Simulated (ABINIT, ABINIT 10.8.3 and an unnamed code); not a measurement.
**CaC2 (I4/mmm): one GW calculation in two programs**

Aim: repeat a many-body step on CaC2 (I4/mmm) in a second program.

Main program and level: ABINIT 10.8.3 and the unnamed code; PBEsol and many-body steps on it, plane waves.

## Step 1: Starting point

It takes space group I4/mmm (No. 139, tetragonal). Conventional cell: a = 3.869 Å, b = 3.869 Å, c = 6.404 Å, α = 90.00°, β = 90.00°, γ = 90.00°. Nearest to Ca lie 10 C at 2.58 to 2.81 Å. Nearest to C lie 1 C at 1.25 Å and 5 Ca at 2.58 to 2.81 Å. Farther neighbours are not listed.

The cell and positions are those that the Materials Project relaxed with its own functionals (PBE, PBE+U or r2SCAN), kept fixed.

## Step 2: Empty states on the mesh, 4×4×4 mesh, 125 bands

This step: ABINIT 10.8.3; DFT, PBEsol, plane waves, norm-conserving pseudopotentials.

The sums over transitions need many empty states on a uniform mesh; this step solves for them.

run.abi reads:

```
acell 3*1.0 Angstrom
rprim 
  -1.934298599400 1.934298599400 3.202111242500
  1.934298599400 -1.934298599400 3.202111242500
  1.934298599400 1.934298599400 -3.202111242500
ntypat 2
znucl 20 6
natom 3
typat 1 2 2
xred 
  0.000000000000 0.000000000000 0.000000000000
  0.597892720000 0.597892720000 0.000000000000
  0.402107280000 0.402107280000 0.000000000000
pp_dirpath "pseudos"
pseudos "Ca.upf, C.upf"
ecut 37
ngkpt 4 4 4
nshiftk 1
shiftk 0 0 0
kptopt 1
chksymbreak 0
irdden 1
istwfk *1
nband 125
prtvol 0
optdriver 6
gwr_task "HDIAGO"
paral_kgb 0
occopt 1
indata_prefix "in"
outdata_prefix "out"
tmpdata_prefix "tmp"
```

Started as:

```console
OMP_NUM_THREADS=1 mpirun -n 4 abinit run.abi > log
```

The program printed:

```text
.Version 10.8.3 of ABINIT. v10.8.2 released Aug 2026.

 Symmetries : space group I4/m m m (#139); Bravais tI (body-center tetrag.)
[... echo of the input left out ...]
== DATASET  1 ==================================================================
-   mpi_nproc: 4, omp_nthreads: 1 (-1 if OMP is not activated)

--- !DatasetInfo
iteration_state: {dtset: 1, }
dimensions: {natom: 3, nkpt: 13, mband: 125, nsppol: 1, nspinor: 1, nspden: 1, mpw: 3508, }
cutoff_energies: {ecut:  37.0, pawecutdg:  -1.0, }
[...]
Indirect band gap semiconductor
 Fundamental gap:     1.205 (eV)
   VBM:     3.148 (eV) at k: [ 5.0000E-01,  5.0000E-01,  5.0000E-01]
   CBM:     4.353 (eV) at k: [ 5.0000E-01,  5.0000E-01,  0.0000E+00]
 Direct gap:         2.264 (eV) at k: [ 5.0000E-01,  5.0000E-01,  0.0000E+00]

== END DATASET(S) ==============================================================
================================================================================

 -outvars: echo values of variables after computation  --------
           etotal      0.0000000000E+00
            nband         125
             nkpt          13
          spgroup         139
 [... the other variables as echoed above ...]

 Calculation completed.
```

Wall time 1.7 min (4 MPI ranks of Arm Neoverse V2, shared host); peak memory 2.9 GiB; 6.9 min of CPU time.

This step gave:

```
gap                                                           : 1.205 eV
k of the valence top                                          : 0.5, 0.5, 0.5
k of the conduction bottom                                    : 0.5, 0.5, 0
least direct gap                                              : 2.264 eV
k points computed                                             : 13
lowest point of the top converged band, above the valence top : 89.0746 eV
```

On this mesh the gap is 1.205 eV.

The density comes from a self-consistent run that is not shown.

## Step 3: Screening, 4×4×4 mesh, 53 bands, screening to 114.3 eV

The RPA dielectric matrix is built and inverted for each q.

This step: RPA screening on PBEsol, plane waves, norm-conserving pseudopotentials.

Edit run.abi of step 2 so:

```diff
@@ -21,10 +21,11 @@
 chksymbreak 0
-irdden 1
 istwfk *1
-nband 125
-prtvol 0
-optdriver 6
-gwr_task "HDIAGO"
-paral_kgb 0
 occopt 1
+irdwfk 1
+optdriver 3
+nband 53
+ecuteps 4.2
+inclvkb 2
+awtr 1
+symchi 1
 indata_prefix "in"
```

The program printed:

```text
.Version 10.8.3 of ABINIT. v10.8.2 released Aug 2026.

 Symmetries : space group I4/m m m (#139); Bravais tI (body-center tetrag.)
[... echo of the input left out ...]
== DATASET  1 ==================================================================
-   mpi_nproc: 4, omp_nthreads: 1 (-1 if OMP is not activated)

--- !DatasetInfo
iteration_state: {dtset: 1, }
dimensions: {natom: 3, nkpt: 13, mband: 53, nsppol: 1, nspinor: 1, nspden: 1, mpw: 3508, }
cutoff_energies: {ecut:  37.0, pawecutdg:  -1.0, }
electrons: {nelect:   1.80000000E+01, charge:   0.00000000E+00, occopt:   1.00000000E+00, tsmear:   1.00000000E-02, }

 SCREENING: Calculation of the susceptibility and dielectric matrices

 Based on a program developped by R.W. Godby, V. Olevano, G. Onida, and L. Reining.
 Incorporated in ABINIT by V. Olevano, G.-M. Rignanese, and M. Torrent.
.Using double precision arithmetic ; gwpc =  8

[... cell and pseudopotentials left out ...]
--------------------------------------------------------------------------------

 ==== K-mesh for the wavefunctions ====
 Number of points in the irreducible wedge :    13
[... list of points left out ...]
 Together with 16 symmetry operations and time-reversal symmetry
 yields    64 points in the full Brillouin Zone.

 ==== Q-mesh for the screening function ====
 Number of points in the irreducible wedge :    13
[... list of points left out ...]
 Together with 16 symmetry operations and time-reversal symmetry
 yields    64 points in the full Brillouin Zone.

 setmesh: FFT mesh size selected  =    45x   45x   45
          total number of points  =        91125

 vcoul_init : cutoff-mode = AUXILIARY_FUNCTION
 q-points for optical limit:   1
     1)      0.000010    0.000020    0.000030

- screening: taking advantage of time-reversal symmetry
- Maximum band index for partially occupied states nbvw = 9
- Remaining bands to be divided among processors   nbcw = 44
- Number of bands treated by each node ~11

 Number of electrons calculated from density =   18.0000; Expected =   18.0000
 average of density, n =  0.055659
 r_s =    1.6248
 omega_plasma =   22.7574 [eV]

 calculating chi0 at frequencies [eV] :
  1    0.000000E+00    0.000000E+00
  2    0.000000E+00    2.275736E+01

--------------------------------------------------------------------------------
  q-point number  1        q = ( 0.000000, 0.000000, 0.000000) [r.l.u.]
--------------------------------------------------------------------------------
[... chi0 elements left out ...]
 For q-point:  0.000010 0.000020 0.000030
  dielectric constant =   3.5713
  dielectric constant without local fields =   4.1623

  Average fulfillment of the sum rule on Im[epsilon] for q-point    1 :     56.79  [%]
[... wings left out ...]
  q-point number  2        q = ( 0.250000, 0.000000, 0.000000) [r.l.u.]
--------------------------------------------------------------------------------
[... chi0 elements left out ...]
  Average fulfillment of the sum rule on Im[epsilon] for q-point    2 :     71.24  [%]

 [... 11 further q-points ...]
```

Elapsed: 56 s, on 4 MPI ranks; peak memory 1.9 GiB; 3.7 min of CPU time.

This step gave:

```
ε∞ with local fields, on this mesh, along the program's q direction : 3.571
the same without local fields                                       : 4.162
plasma frequency                                                    : 22.76 eV
plane waves in the screening matrix                                 : 129
```

Local fields lower ε∞ by 14 %. On a Γ-centred mesh this coarse the value itself is usually too large, while a short band sum pulls it down.

## Step 4: ABINIT, norm-conserving, Godby-Needs plasmon pole

The self-energy is evaluated for the states that the input lists, and the levels follow from it, in one-shot runs by the linearised quasiparticle equation.

This step: G0W0 on PBEsol, plane waves, norm-conserving pseudopotentials.

Edit run.abi of step 3 so:

```diff
@@ -24,8 +24,19 @@
 irdwfk 1
-optdriver 3
+optdriver 4
 nband 53
+gwcalctyp 0
+ecutsigx 37
+symsigma 1
+nkptgw 3
+kptgw 
+  0.5000000000 0.5000000000 0.5000000000
+  0.5000000000 0.5000000000 0.0000000000
+  0.0000000000 0.0000000000 0.0000000000
+bdgw 
+  7 11
+  8 11
+  8 11
 ecuteps 4.2
-inclvkb 2
-awtr 1
-symchi 1
+irdscr 1
+ppmodel 1
 indata_prefix "in"
```

The program printed:

```text
.Version 10.8.3 of ABINIT. v10.8.2 released Aug 2026.

 Symmetries : space group I4/m m m (#139); Bravais tI (body-center tetrag.)
[... echo of the input left out ...]
== DATASET  1 ==================================================================
-   mpi_nproc: 4, omp_nthreads: 1 (-1 if OMP is not activated)

--- !DatasetInfo
iteration_state: {dtset: 1, }
dimensions: {natom: 3, nkpt: 13, mband: 53, nsppol: 1, nspinor: 1, nspden: 1, mpw: 3508, }
cutoff_energies: {ecut:  37.0, pawecutdg:  -1.0, }
electrons: {nelect:   1.80000000E+01, charge:   0.00000000E+00, occopt:   1.00000000E+00, tsmear:   1.00000000E-02, }

 SIGMA: Calculation of the GW corrections

 Based on a program developped by R.W. Godby, V. Olevano, G. Onida, and L. Reining.
 Incorporated in ABINIT by V. Olevano, G.-M. Rignanese, and M. Torrent.
.Using double precision arithmetic ; gwpc =  8

[... cell and pseudopotentials left out ...]
--------------------------------------------------------------------------------

 ==== K-mesh for the wavefunctions ====
 Number of points in the irreducible wedge :    13
[... list of points left out ...]
 Together with 16 symmetry operations and time-reversal symmetry
 yields    64 points in the full Brillouin Zone.

 ==== Q-mesh for screening function ====
 Number of points in the irreducible wedge :    13
[... list of points left out ...]
 Together with 16 symmetry operations and time-reversal symmetry
 yields    64 points in the full Brillouin Zone.

 vcoul_init : cutoff-mode = AUXILIARY_FUNCTION
 q-points for optical limit:   1
     1)      0.000010    0.000020    0.000030
 setmesh: FFT mesh size selected  =    72x   72x   72
          total number of points  =       373248

 Number of electrons calculated from density =   18.0000; Expected =   18.0000
 average of density, n =  0.055659
 r_s =    1.6248
 omega_plasma =   22.7574 [eV]

 === KS Band Gaps ===
  >>>> For spin  1
   Minimum direct gap =   2.2640 [eV], located at k-point      :   0.5000  0.5000  0.0000
   Fundamental gap    =   1.2054 [eV], Top of valence bands at :   0.5000  0.5000  0.5000
                                       Bottom of conduction at :   0.5000  0.5000  0.0000
 SIGMA fundamental parameters:
 PLASMON POLE MODEL  1
 number of plane-waves for SigmaX                 3441
 number of plane-waves for SigmaC and W            129
 number of plane-waves for wavefunctions          3441
 number of bands                                    53
 number of independent spin polarizations            1
 number of spinorial components                      1
 number of k-points in IBZ                          13
 number of q-points in IBZ                          13
 number of symmetry operations                      16
 number of k-points in BZ                           64
 number of q-points in BZ                           64
 number of frequencies for dSigma/dE                 9
 frequency step for dSigma/dE [eV]                0.25
 number of omega for Sigma on real axis              0
 max omega for Sigma on real axis  [eV]           0.00
 zcut for avoiding poles [eV]                     0.10

 EPSILON^-1 parameters (SCR file):
 dimension of the eps^-1 matrix on file            129
 dimension of the eps^-1 matrix used               129
 number of plane-waves for wavefunctions          3441
 number of bands                                    53
 number of q-points in IBZ                          13
 number of frequencies                               2
 number of real frequencies                          1
 number of imag frequencies                          1

 matrix elements of self-energy operator (all in [eV])

 Perturbative Calculation

--- !SelfEnergy_ee
iteration_state: {dtset: 1, }
kpoint     : [   0.500,    0.500,    0.500, ]
spin       : 1
KS_gap     :    3.172
QP_gap     :    5.210
Delta_QP_KS:    2.038
data: !SigmaeeData |
     Band     E0 <VxcDFT>   SigX SigC(E0)      Z dSigC/dE  Sig(E)    E-E0       E
        7   1.522 -13.535 -16.713   2.241   0.783  -0.277 -14.269  -0.734   0.788
        8   1.522 -13.535 -16.713   2.241   0.783  -0.277 -14.269  -0.734   0.788
        9   3.148 -14.879 -18.776   3.269   0.778  -0.285 -15.368  -0.489   2.659
       10   6.320 -10.688  -5.178  -3.657   0.836  -0.197  -9.139   1.549   7.869
       11   8.997 -10.332  -5.202  -3.813   0.832  -0.202  -9.236   1.096  10.093

--- !SelfEnergy_ee
iteration_state: {dtset: 1, }
kpoint     : [   0.500,    0.500,    0.000, ]
spin       : 1
KS_gap     :    2.264
QP_gap     :    4.220
Delta_QP_KS:    1.956
data: !SigmaeeData |
     Band     E0 <VxcDFT>   SigX SigC(E0)      Z dSigC/dE  Sig(E)    E-E0       E
        8   1.539 -13.469 -16.581   2.139   0.785  -0.273 -14.233  -0.764   0.774
[...]
--- !SelfEnergy_ee
iteration_state: {dtset: 1, }
kpoint     : [   0.000,    0.000,    0.000, ]
spin       : 1
KS_gap     :    4.165
QP_gap     :    6.502
Delta_QP_KS:    2.337
data: !SigmaeeData |
     Band     E0 <VxcDFT>   SigX SigC(E0)      Z dSigC/dE  Sig(E)    E-E0       E
[...]
9   2.152 -13.954 -16.779   2.008   0.786  -0.273 -14.596  -0.642   1.510
       10   6.317 -12.062  -6.650  -3.333   0.815  -0.227 -10.368   1.695   8.012
       11   6.317 -12.062  -6.650  -3.333   0.815  -0.227 -10.368   1.695   8.012

== END DATASET(S) ==============================================================
================================================================================

 -outvars: echo values of variables after computation  --------
           etotal      0.0000000000E+00
            nband          53
             nkpt          13
          spgroup         139
 [... the other variables as echoed above ...]

 Calculation completed.
```

It took 13 s on 4 MPI ranks; peak memory 1.8 GiB.

Numbers from this step:

| Item | Value |
| --- | --- |
| G0W0 gap on the points computed | 2.977 eV |
| starting gap on the mesh | 1.205 eV |
| k of the valence top | 0.5, 0.5, 0.5 |
| k of the conduction bottom | 0.5, 0.5, 0 |
| Z at the valence top | 0.778 |
| Z at the conduction bottom | 0.823 |
| least direct G0W0 gap on the computed points | 4.220 eV |

The gap on the mesh goes from 1.21 eV to 2.98 eV, a correction of +1.77 eV.

## Step 5: Screening, 4×4×4 mesh, 53 bands, screening to 114.3 eV

This step: RPA screening on PBEsol, plane waves, norm-conserving pseudopotentials.

Edit run.abi of step 4 so:

```diff
@@ -24,19 +24,14 @@
 irdwfk 1
-optdriver 4
+optdriver 3
 nband 53
-gwcalctyp 0
-ecutsigx 37
-symsigma 1
-nkptgw 3
-kptgw 
-  0.5000000000 0.5000000000 0.5000000000
-  0.5000000000 0.5000000000 0.0000000000
-  0.0000000000 0.0000000000 0.0000000000
-bdgw 
-  7 11
-  8 11
-  8 11
 ecuteps 4.2
-irdscr 1
-ppmodel 1
+inclvkb 2
+awtr 1
+symchi 1
+gwcalctyp 2
+nfreqre 16
+freqremax 40 eV
+nfreqim 8
+spmeth 1
+nomegasf 120
 indata_prefix "in"
```

The program printed:

```text
.Version 10.8.3 of ABINIT. v10.8.2 released Aug 2026.

 Symmetries : space group I4/m m m (#139); Bravais tI (body-center tetrag.)
[... echo of the input left out ...]
== DATASET  1 ==================================================================
-   mpi_nproc: 4, omp_nthreads: 1 (-1 if OMP is not activated)

--- !DatasetInfo
iteration_state: {dtset: 1, }
dimensions: {natom: 3, nkpt: 13, mband: 53, nsppol: 1, nspinor: 1, nspden: 1, mpw: 3508, }
cutoff_energies: {ecut:  37.0, pawecutdg:  -1.0, }
electrons: {nelect:   1.80000000E+01, charge:   0.00000000E+00, occopt:   1.00000000E+00, tsmear:   1.00000000E-02, }

 SCREENING: Calculation of the susceptibility and dielectric matrices

 Based on a program developped by R.W. Godby, V. Olevano, G. Onida, and L. Reining.
 Incorporated in ABINIT by V. Olevano, G.-M. Rignanese, and M. Torrent.
.Using double precision arithmetic ; gwpc =  8

[... cell and pseudopotentials left out ...]
--------------------------------------------------------------------------------

 ==== K-mesh for the wavefunctions ====
 Number of points in the irreducible wedge :    13
[... list of points left out ...]
 Together with 16 symmetry operations and time-reversal symmetry
 yields    64 points in the full Brillouin Zone.

 ==== Q-mesh for the screening function ====
 Number of points in the irreducible wedge :    13
[... list of points left out ...]
 Together with 16 symmetry operations and time-reversal symmetry
 yields    64 points in the full Brillouin Zone.

 setmesh: FFT mesh size selected  =    45x   45x   45
          total number of points  =        91125

 vcoul_init : cutoff-mode = AUXILIARY_FUNCTION
 q-points for optical limit:   1
     1)      0.000010    0.000020    0.000030

- screening: taking advantage of time-reversal symmetry
- Maximum band index for partially occupied states nbvw = 9
- Remaining bands to be divided among processors   nbcw = 44
- Number of bands treated by each node ~11

 Number of electrons calculated from density =   18.0000; Expected =   18.0000
 average of density, n =  0.055659
 r_s =    1.6248
 omega_plasma =   22.7574 [eV]

 calculating chi0 at frequencies [eV] :
  1    0.000000E+00    0.000000E+00
  2    2.666667E+00    0.000000E+00
  3    5.333333E+00    0.000000E+00
[...]
23    0.000000E+00    5.795903E+01
 24    0.000000E+00    8.160694E+01

--------------------------------------------------------------------------------
  q-point number  1        q = ( 0.000000, 0.000000, 0.000000) [r.l.u.]
--------------------------------------------------------------------------------
[... chi0 elements left out ...]
  [... further frequencies ...]

 No. of calculated frequencies >  15, stop printing
 For q-point:  0.000010 0.000020 0.000030
  dielectric constant =   3.5821
  dielectric constant without local fields =   4.1769

  Average fulfillment of the sum rule on Im[epsilon] for q-point    1 :     56.80  [%]
[... wings left out ...]
  q-point number  2        q = ( 0.250000, 0.000000, 0.000000) [r.l.u.]
--------------------------------------------------------------------------------
[... chi0 elements left out ...]
  [... further frequencies ...]

 No. of calculated frequencies >  15, stop printing
  Average fulfillment of the sum rule on Im[epsilon] for q-point    2 :     71.24  [%]

 [... 11 further q-points ...]
```

It took 64 s on 4 MPI ranks; peak memory 2 GiB; 4.3 min of CPU time.

Numbers from this step:

```
ε∞ with local fields, on this mesh, along the program's q direction : 3.582
the same without local fields                                       : 4.177
plasma frequency                                                    : 22.76 eV
plane waves in the screening matrix                                 : 129
```

(Part 1 of 2 ends here.)

[Paths, hosts, dates, memory and timing lines, banners, echoed tables and standing remarks are left out of the program output.]

[Logs are printed without paths, hosts, clocks, repeated set-up lines and the standing remarks that a program may print on its own settings, such as how far it seeks lower states.]

[Runs of the session that timed out or met a known fault of the program may be left out.]

[Hosts, paths, dates, database ids (printed as entryN), source tags and the programs' standing remarks are cut or masked in the printed files.]

[G0W0 gaps are taken among the corrected bands and points alone; a level outside them can change the order at an edge.]

[Where the unnamed code stands beside ABINIT at settings called matched, ABINIT's density can come from a denser mesh and the files from another edition; pairs whose starting gaps differed by over 0.03 eV were left out, so agreement reads better than it is.]
